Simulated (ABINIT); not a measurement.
# SrTiO3 (Tausonite): a self-consistent loop beyond G0W0, cycle by cycle, part 3 of 5

Aim: iterate the self-energy on SrTiO3 (Tausonite) and follow the gap from cycle to cycle.

ABINIT 10.8.3; PBE and many-body steps on it, plane waves. Known limits of the many-body steps: not at the basis limit; no spin-orbit coupling; coarse k mesh.

So far. Step 11 (QSGW, cycle 3): Against the cycle before, the gap moves by −0.266 eV.

## 13. Screening, 4×4×4 mesh, 116 bands, screening to 136.1 eV

This step: RPA screening on PBE from quasiparticle energies and orbitals, plane waves, norm-conserving pseudopotentials.

run.abi

```
acell 3*1.0 Angstrom
rprim 
  3.905280000000 0.000000000000 0.000000000000
  0.000000000000 3.905280000000 0.000000000000
  0.000000000000 0.000000000000 3.905280000000
ntypat 3
znucl 38 22 8
natom 5
typat 1 2 3 3 3
xred 
  0.500000000000 0.500000000000 0.500000000000
  0.000000000000 0.000000000000 0.000000000000
  0.500000000000 0.000000000000 0.000000000000
  0.000000000000 0.500000000000 0.000000000000
  0.000000000000 0.000000000000 0.500000000000
pp_dirpath "pseudos"
pseudos "Sr.upf, Ti.upf, O.upf"
ecut 38
ngkpt 4 4 4
nshiftk 1
shiftk 0 0 0
kptopt 1
chksymbreak 0
istwfk *1
occopt 1
irdwfk 1
optdriver 3
nband 116
ecuteps 5
inclvkb 2
awtr 1
symchi 1
irdqps 1
gwcalctyp 28
nqptdm 9
qptdm 
  0.2500000000 0.0000000000 0.0000000000
  0.5000000000 0.0000000000 0.0000000000
  0.2500000000 0.2500000000 0.0000000000
  0.5000000000 0.2500000000 0.0000000000
  0.5000000000 0.5000000000 0.0000000000
  0.2500000000 0.2500000000 0.2500000000
  0.5000000000 0.2500000000 0.2500000000
  0.5000000000 0.5000000000 0.2500000000
  0.5000000000 0.5000000000 0.5000000000
indata_prefix "in"
outdata_prefix "out"
tmpdata_prefix "tmp"
```

mrgscr.stdin

```
2
merged
q0_SCR
out_SCR
1
```

Started as:

```
OMP_NUM_THREADS=1 mpirun -n 8 abinit run.abi > log; mrgscr < mrgscr.stdin
```

The log of the run:

```text
.Version 10.8.3 of ABINIT. v10.8.2 released Aug 2026.

 Symmetries : space group Pm -3 m (#221); Bravais cP (primitive cubic)
[... echo of the input left out ...]
== DATASET  1 ==================================================================
-   mpi_nproc: 8, omp_nthreads: 1 (-1 if OMP is not activated)

--- !DatasetInfo
iteration_state: {dtset: 1, }
dimensions: {natom: 5, nkpt: 10, mband: 116, nsppol: 1, nspinor: 1, nspden: 1, mpw: 4632, }
cutoff_energies: {ecut:  38.0, pawecutdg:  -1.0, }
[...]
q-point number  1        q = ( 0.250000, 0.000000, 0.000000) [r.l.u.]
--------------------------------------------------------------------------------
[... chi0 elements left out ...]
  Average fulfillment of the sum rule on Im[epsilon] for q-point    2 :     80.30  [%]

--------------------------------------------------------------------------------
  q-point number  2        q = ( 0.500000, 0.000000, 0.000000) [r.l.u.]
--------------------------------------------------------------------------------
[... chi0 elements left out ...]
  Average fulfillment of the sum rule on Im[epsilon] for q-point    3 :     73.79  [%]

 [... 7 further q-points ...]
```

Wall time 21 s (8 MPI ranks of Arm Neoverse V2, shared host); peak memory 1.6 GiB; 2.7 min of CPU time.

This step gave:

```
plasma frequency                    : 30.43 eV
plane waves in the screening matrix : 203
```

This screening reads the quasiparticle levels of the cycle before.

## 14. QSGW, cycle 4

This step: QSGW on PBE, plane waves, norm-conserving pseudopotentials.

run.abi: that of step 13 with these lines changed.

```diff
@@ -26,12 +26,10 @@
 irdwfk 1
-optdriver 3
+optdriver 4
 nband 116
-ecuteps 5
-inclvkb 2
-awtr 1
-symchi 1
-irdqps 1
 gwcalctyp 28
-nqptdm 9
-qptdm 
+ecutsigx 38
+symsigma 0
+nkptgw 10
+kptgw 
+  0.0000000000 0.0000000000 0.0000000000
   0.2500000000 0.0000000000 0.0000000000
@@ -45,2 +43,18 @@
   0.5000000000 0.5000000000 0.5000000000
+bdgw 
+  12 31
+  12 31
+  12 31
+  12 31
+  12 31
+  12 31
+  12 31
+  12 31
+  12 31
+  12 31
+ecuteps 5
+irdscr 1
+ppmodel 1
+irdqps 1
+rhoqpmix 0.3
 indata_prefix "in"
```

Started as:

```
OMP_NUM_THREADS=1 mpirun -n 8 abinit run.abi > log
```

The log of the run:

```text
.Version 10.8.3 of ABINIT. v10.8.2 released Aug 2026.

 Symmetries : space group Pm -3 m (#221); Bravais cP (primitive cubic)
[... echo of the input left out ...]
== DATASET  1 ==================================================================
-   mpi_nproc: 8, omp_nthreads: 1 (-1 if OMP is not activated)

--- !DatasetInfo
iteration_state: {dtset: 1, }
dimensions: {natom: 5, nkpt: 10, mband: 116, nsppol: 1, nspinor: 1, nspden: 1, mpw: 4632, }
cutoff_energies: {ecut:  38.0, pawecutdg:  -1.0, }
[...]
.  kptgw no:  3; Maximum DeltaE = (   0.076   0.001) for band index: 13
[...]
.  kptgw no:  9; Maximum DeltaE = (   0.045  -0.003) for band index: 12
.  kptgw no: 10; Maximum DeltaE = (   0.036   0.003) for band index: 10

== END DATASET(S) ==============================================================
================================================================================

 -outvars: echo values of variables after computation  --------
           etotal      0.0000000000E+00
            nband         116
             nkpt          10
          spgroup         221
 [... the other variables as echoed above ...]

 Calculation completed.
```

It took 3 min on 8 MPI ranks; peak memory 4 GiB; 24 min of CPU time.

This step gave:

```
quasiparticle gap on the mesh                         : 3.688 eV
gap of the density functional on the mesh             : 1.908 eV
k of the valence top                                  : 0.5, 0.5, 0.5
k of the conduction bottom                            : 0, 0, 0
least direct quasiparticle gap on the computed points : 4.137 eV
```

Against the cycle before, the gap moves by −0.364 eV.

## 15. Screening, 4×4×4 mesh, 116 bands, screening to 136.1 eV

This step: RPA screening on PBE, plane waves, norm-conserving pseudopotentials.

run.abi

```
acell 3*1.0 Angstrom
rprim 
  3.905280000000 0.000000000000 0.000000000000
  0.000000000000 3.905280000000 0.000000000000
  0.000000000000 0.000000000000 3.905280000000
ntypat 3
znucl 38 22 8
natom 5
typat 1 2 3 3 3
xred 
  0.500000000000 0.500000000000 0.500000000000
  0.000000000000 0.000000000000 0.000000000000
  0.500000000000 0.000000000000 0.000000000000
  0.000000000000 0.500000000000 0.000000000000
  0.000000000000 0.000000000000 0.500000000000
pp_dirpath "pseudos"
pseudos "Sr.upf, Ti.upf, O.upf"
ecut 38
ngkpt 4 4 4
nshiftk 1
shiftk 0 0 0
kptopt 1
chksymbreak 0
istwfk *1
occopt 1
irdwfk 1
optdriver 3
nband 116
ecuteps 5
inclvkb 2
awtr 1
symchi 1
gwcalctyp 28
mbpt_sciss 2.148 eV
nqptdm 1
qptdm 
  0 0 0
indata_prefix "in"
outdata_prefix "out"
tmpdata_prefix "tmp"
```

The log of the run:

```text
.Version 10.8.3 of ABINIT. v10.8.2 released Aug 2026.

 Symmetries : space group Pm -3 m (#221); Bravais cP (primitive cubic)
[... echo of the input left out ...]
== DATASET  1 ==================================================================
-   mpi_nproc: 8, omp_nthreads: 1 (-1 if OMP is not activated)

--- !DatasetInfo
iteration_state: {dtset: 1, }
dimensions: {natom: 5, nkpt: 10, mband: 116, nsppol: 1, nspinor: 1, nspden: 1, mpw: 4632, }
cutoff_energies: {ecut:  38.0, pawecutdg:  -1.0, }
[...]
[... chi0 elements left out ...]
 For q-point:  0.000010 0.000020 0.000030
  dielectric constant =   4.9167
  dielectric constant without local fields =   5.1718

  Average fulfillment of the sum rule on Im[epsilon] for q-point    1 :     66.68  [%]
[... wings left out ...]
== END DATASET(S) ==============================================================
================================================================================

 -outvars: echo values of variables after computation  --------
           etotal      0.0000000000E+00
            nband         116
             nkpt          10
          spgroup         221
 [... the other variables as echoed above ...]

 Calculation completed.
```

Elapsed: 11 s, on 8 MPI ranks; peak memory 1.7 GiB.

This step gave:

```yaml
eps_infinity_with_local_fields_on_this_mesh_along_the_program_s_q_direction: 4.917
the_same_without_local_fields: 5.172
plasma_frequency: 30.43 eV
plane_waves_in_the_screening_matrix: 203
```

This screening uses the functional's bands under a rigid shift, the mean opening of the cycle before.

## 16. Screening, 4×4×4 mesh, 116 bands, screening to 136.1 eV

This step: RPA screening on PBE from quasiparticle energies and orbitals, plane waves, norm-conserving pseudopotentials.

run.abi: that of step 15 with these lines changed.

```diff
@@ -32,7 +32,15 @@
 symchi 1
+irdqps 1
 gwcalctyp 28
-mbpt_sciss 2.148 eV
-nqptdm 1
+nqptdm 9
 qptdm 
-  0 0 0
+  0.2500000000 0.0000000000 0.0000000000
+  0.5000000000 0.0000000000 0.0000000000
+  0.2500000000 0.2500000000 0.0000000000
+  0.5000000000 0.2500000000 0.0000000000
+  0.5000000000 0.5000000000 0.0000000000
+  0.2500000000 0.2500000000 0.2500000000
+  0.5000000000 0.2500000000 0.2500000000
+  0.5000000000 0.5000000000 0.2500000000
+  0.5000000000 0.5000000000 0.5000000000
 indata_prefix "in"
```

mrgscr.stdin is that of step 13.

Started as:

```
OMP_NUM_THREADS=1 mpirun -n 8 abinit run.abi > log; mrgscr < mrgscr.stdin
```

The log of the run:

```text
.Version 10.8.3 of ABINIT. v10.8.2 released Aug 2026.

 Symmetries : space group Pm -3 m (#221); Bravais cP (primitive cubic)
[... echo of the input left out ...]
== DATASET  1 ==================================================================
-   mpi_nproc: 8, omp_nthreads: 1 (-1 if OMP is not activated)

--- !DatasetInfo
iteration_state: {dtset: 1, }
dimensions: {natom: 5, nkpt: 10, mband: 116, nsppol: 1, nspinor: 1, nspden: 1, mpw: 4632, }
cutoff_energies: {ecut:  38.0, pawecutdg:  -1.0, }
[...]
q-point number  1        q = ( 0.250000, 0.000000, 0.000000) [r.l.u.]
--------------------------------------------------------------------------------
[... chi0 elements left out ...]
  Average fulfillment of the sum rule on Im[epsilon] for q-point    2 :     80.15  [%]

--------------------------------------------------------------------------------
  q-point number  2        q = ( 0.500000, 0.000000, 0.000000) [r.l.u.]
--------------------------------------------------------------------------------
[... chi0 elements left out ...]
  Average fulfillment of the sum rule on Im[epsilon] for q-point    3 :     73.66  [%]

 [... 7 further q-points ...]
```

Wall time 24 s (8 MPI ranks); peak memory 1.6 GiB; 3.2 min of CPU time.

This step gave:

```yaml
plasma_frequency: 30.43 eV
plane_waves_in_the_screening_matrix: 203
```

This screening reads the quasiparticle levels of the cycle before.

## 17. QSGW, cycle 5

This step: QSGW on PBE, plane waves, norm-conserving pseudopotentials.

run.abi: that of step 16 with these lines changed.

```diff
@@ -26,12 +26,10 @@
 irdwfk 1
-optdriver 3
+optdriver 4
 nband 116
-ecuteps 5
-inclvkb 2
-awtr 1
-symchi 1
-irdqps 1
 gwcalctyp 28
-nqptdm 9
-qptdm 
+ecutsigx 38
+symsigma 0
+nkptgw 10
+kptgw 
+  0.0000000000 0.0000000000 0.0000000000
   0.2500000000 0.0000000000 0.0000000000
@@ -45,2 +43,18 @@
   0.5000000000 0.5000000000 0.5000000000
+bdgw 
+  12 31
+  12 31
+  12 31
+  12 31
+  12 31
+  12 31
+  12 31
+  12 31
+  12 31
+  12 31
+ecuteps 5
+irdscr 1
+ppmodel 1
+irdqps 1
+rhoqpmix 0.3
 indata_prefix "in"
```

Started as:

```
OMP_NUM_THREADS=1 mpirun -n 8 abinit run.abi > log
```

The log of the run:

```text
.Version 10.8.3 of ABINIT. v10.8.2 released Aug 2026.

 Symmetries : space group Pm -3 m (#221); Bravais cP (primitive cubic)
[... echo of the input left out ...]
== DATASET  1 ==================================================================
-   mpi_nproc: 8, omp_nthreads: 1 (-1 if OMP is not activated)

--- !DatasetInfo
iteration_state: {dtset: 1, }
dimensions: {natom: 5, nkpt: 10, mband: 116, nsppol: 1, nspinor: 1, nspden: 1, mpw: 4632, }
cutoff_energies: {ecut:  38.0, pawecutdg:  -1.0, }
[...]
.  kptgw no:  3; Maximum DeltaE = (  -0.037  -0.005) for band index: 10
[...]
.  kptgw no:  9; Maximum DeltaE = (   0.087  -0.004) for band index: 12
.  kptgw no: 10; Maximum DeltaE = (  -0.031   0.003) for band index: 11

== END DATASET(S) ==============================================================
================================================================================

 -outvars: echo values of variables after computation  --------
           etotal      0.0000000000E+00
            nband         116
             nkpt          10
          spgroup         221
 [... the other variables as echoed above ...]

 Calculation completed.
```

Run time: 3 min. Hardware: 8 MPI ranks; peak memory 4 GiB.

Numbers from this step:

```
quasiparticle gap on the mesh                         : 3.537 eV
gap of the density functional on the mesh             : 1.908 eV
k of the valence top                                  : 0.5, 0.5, 0.5
k of the conduction bottom                            : 0, 0, 0
least direct quasiparticle gap on the computed points : 3.981 eV
```

Against the cycle before, the gap moves by −0.151 eV.

## 18. Screening, 4×4×4 mesh, 116 bands, screening to 136.1 eV

This step: RPA screening on PBE, plane waves, norm-conserving pseudopotentials.

run.abi

```
acell 3*1.0 Angstrom
rprim 
  3.905280000000 0.000000000000 0.000000000000
  0.000000000000 3.905280000000 0.000000000000
  0.000000000000 0.000000000000 3.905280000000
ntypat 3
znucl 38 22 8
natom 5
typat 1 2 3 3 3
xred 
  0.500000000000 0.500000000000 0.500000000000
  0.000000000000 0.000000000000 0.000000000000
  0.500000000000 0.000000000000 0.000000000000
  0.000000000000 0.500000000000 0.000000000000
  0.000000000000 0.000000000000 0.500000000000
pp_dirpath "pseudos"
pseudos "Sr.upf, Ti.upf, O.upf"
ecut 38
ngkpt 4 4 4
nshiftk 1
shiftk 0 0 0
kptopt 1
chksymbreak 0
istwfk *1
occopt 1
irdwfk 1
optdriver 3
nband 116
ecuteps 5
inclvkb 2
awtr 1
symchi 1
gwcalctyp 28
mbpt_sciss 1.990 eV
nqptdm 1
qptdm 
  0 0 0
indata_prefix "in"
outdata_prefix "out"
tmpdata_prefix "tmp"
```

The log of the run:

```text
.Version 10.8.3 of ABINIT. v10.8.2 released Aug 2026.

 Symmetries : space group Pm -3 m (#221); Bravais cP (primitive cubic)
[... echo of the input left out ...]
== DATASET  1 ==================================================================
-   mpi_nproc: 8, omp_nthreads: 1 (-1 if OMP is not activated)

--- !DatasetInfo
iteration_state: {dtset: 1, }
dimensions: {natom: 5, nkpt: 10, mband: 116, nsppol: 1, nspinor: 1, nspden: 1, mpw: 4632, }
cutoff_energies: {ecut:  38.0, pawecutdg:  -1.0, }
[...]
[... chi0 elements left out ...]
 For q-point:  0.000010 0.000020 0.000030
  dielectric constant =   4.9925
  dielectric constant without local fields =   5.2528

  Average fulfillment of the sum rule on Im[epsilon] for q-point    1 :     66.38  [%]
[... wings left out ...]
== END DATASET(S) ==============================================================
================================================================================

 -outvars: echo values of variables after computation  --------
           etotal      0.0000000000E+00
            nband         116
             nkpt          10
          spgroup         221
 [... the other variables as echoed above ...]

 Calculation completed.
```

Wall time 9.9 s (8 MPI ranks); peak memory 1.8 GiB.

This step gave:

| Item | Value |
| --- | --- |
| ε∞ with local fields, on this mesh, along the program's q direction | 4.992 |
| the same without local fields | 5.253 |
| plasma frequency | 30.43 eV |
| plane waves in the screening matrix | 203 |

This screening uses the functional's bands under a rigid shift, the mean opening of the cycle before.

## 19. Screening, 4×4×4 mesh, 116 bands, screening to 136.1 eV

This step: RPA screening on PBE from quasiparticle energies and orbitals, plane waves, norm-conserving pseudopotentials.

run.abi: that of step 18 with these lines changed.

```diff
@@ -32,7 +32,15 @@
 symchi 1
+irdqps 1
 gwcalctyp 28
-mbpt_sciss 1.990 eV
-nqptdm 1
+nqptdm 9
 qptdm 
-  0 0 0
+  0.2500000000 0.0000000000 0.0000000000
+  0.5000000000 0.0000000000 0.0000000000
+  0.2500000000 0.2500000000 0.0000000000
+  0.5000000000 0.2500000000 0.0000000000
+  0.5000000000 0.5000000000 0.0000000000
+  0.2500000000 0.2500000000 0.2500000000
+  0.5000000000 0.2500000000 0.2500000000
+  0.5000000000 0.5000000000 0.2500000000
+  0.5000000000 0.5000000000 0.5000000000
 indata_prefix "in"
```

mrgscr.stdin is that of step 16.

Started as:

```
OMP_NUM_THREADS=1 mpirun -n 8 abinit run.abi > log; mrgscr < mrgscr.stdin
```

The log of the run:

```text
.Version 10.8.3 of ABINIT. v10.8.2 released Aug 2026.

 Symmetries : space group Pm -3 m (#221); Bravais cP (primitive cubic)
[... echo of the input left out ...]
== DATASET  1 ==================================================================
-   mpi_nproc: 8, omp_nthreads: 1 (-1 if OMP is not activated)

--- !DatasetInfo
iteration_state: {dtset: 1, }
dimensions: {natom: 5, nkpt: 10, mband: 116, nsppol: 1, nspinor: 1, nspden: 1, mpw: 4632, }
cutoff_energies: {ecut:  38.0, pawecutdg:  -1.0, }
[...]
q-point number  1        q = ( 0.250000, 0.000000, 0.000000) [r.l.u.]
--------------------------------------------------------------------------------
[... chi0 elements left out ...]
  Average fulfillment of the sum rule on Im[epsilon] for q-point    2 :     79.97  [%]

--------------------------------------------------------------------------------
  q-point number  2        q = ( 0.500000, 0.000000, 0.000000) [r.l.u.]
--------------------------------------------------------------------------------
[... chi0 elements left out ...]
  Average fulfillment of the sum rule on Im[epsilon] for q-point    3 :     73.52  [%]

 [... 7 further q-points ...]
```

It took 21 s on 8 MPI ranks; peak memory 1.6 GiB.

Numbers from this step:

| Quantity | Value |
| --- | --- |
| plasma frequency | 30.43 eV |
| plane waves in the screening matrix | 203 |

This screening reads the quasiparticle levels of the cycle before.

## 20. QSGW, cycle 6

This step: QSGW on PBE, plane waves, norm-conserving pseudopotentials.

run.abi: that of step 19 with these lines changed.

```diff
@@ -26,12 +26,10 @@
 irdwfk 1
-optdriver 3
+optdriver 4
 nband 116
-ecuteps 5
-inclvkb 2
-awtr 1
-symchi 1
-irdqps 1
 gwcalctyp 28
-nqptdm 9
-qptdm 
+ecutsigx 38
+symsigma 0
+nkptgw 10
+kptgw 
+  0.0000000000 0.0000000000 0.0000000000
   0.2500000000 0.0000000000 0.0000000000
@@ -45,2 +43,18 @@
   0.5000000000 0.5000000000 0.5000000000
+bdgw 
+  12 31
+  12 31
+  12 31
+  12 31
+  12 31
+  12 31
+  12 31
+  12 31
+  12 31
+  12 31
+ecuteps 5
+irdscr 1
+ppmodel 1
+irdqps 1
+rhoqpmix 0.3
 indata_prefix "in"
```

Started as:

```
OMP_NUM_THREADS=1 mpirun -n 8 abinit run.abi > log
```

The log of the run:

```text
.Version 10.8.3 of ABINIT. v10.8.2 released Aug 2026.

 Symmetries : space group Pm -3 m (#221); Bravais cP (primitive cubic)
[... echo of the input left out ...]
== DATASET  1 ==================================================================
-   mpi_nproc: 8, omp_nthreads: 1 (-1 if OMP is not activated)

--- !DatasetInfo
iteration_state: {dtset: 1, }
dimensions: {natom: 5, nkpt: 10, mband: 116, nsppol: 1, nspinor: 1, nspden: 1, mpw: 4632, }
cutoff_energies: {ecut:  38.0, pawecutdg:  -1.0, }
[...]
.  kptgw no:  3; Maximum DeltaE = (   0.011   0.004) for band index: 13
[...]
.  kptgw no:  9; Maximum DeltaE = (   0.019  -0.006) for band index:  3
.  kptgw no: 10; Maximum DeltaE = (   0.028  -0.007) for band index:  3

== END DATASET(S) ==============================================================
================================================================================

 -outvars: echo values of variables after computation  --------
           etotal      0.0000000000E+00
            nband         116
             nkpt          10
          spgroup         221
 [... the other variables as echoed above ...]

 Calculation completed.
```

Wall time 2.8 min (8 MPI ranks); peak memory 4 GiB; 22 min of CPU time.

This step gave:

| Quantity | Value |
| --- | --- |
| quasiparticle gap on the mesh | 3.572 eV |
| gap of the density functional on the mesh | 1.908 eV |
| k of the valence top | 0.5, 0.5, 0.5 |
| k of the conduction bottom | 0, 0, 0 |
| least direct quasiparticle gap on the computed points | 4.01 eV |

Against the cycle before, the gap moves by +0.035 eV.

(Part 3 of 5 ends here.)

[Paths, hosts, dates, memory and timing lines, banners, echoed tables and standing remarks are left out of the program output.]

[Logs are printed without paths, hosts, clocks, repeated set-up lines and the standing remarks that a program may print on its own settings, such as how far it seeks lower states.]

[Runs of the session that timed out or met a known fault of the program may be left out.]

[Hosts, paths, dates, database ids (printed as entryN), source tags and the programs' standing remarks are cut or masked in the printed files.]

[G0W0 gaps are taken among the corrected bands and points alone; a level outside them can change the order at an edge.]

[Where the unnamed code stands beside ABINIT at settings called matched, ABINIT's density can come from a denser mesh and the files from another edition; pairs whose starting gaps differed by over 0.03 eV were left out, so agreement reads better than it is.]
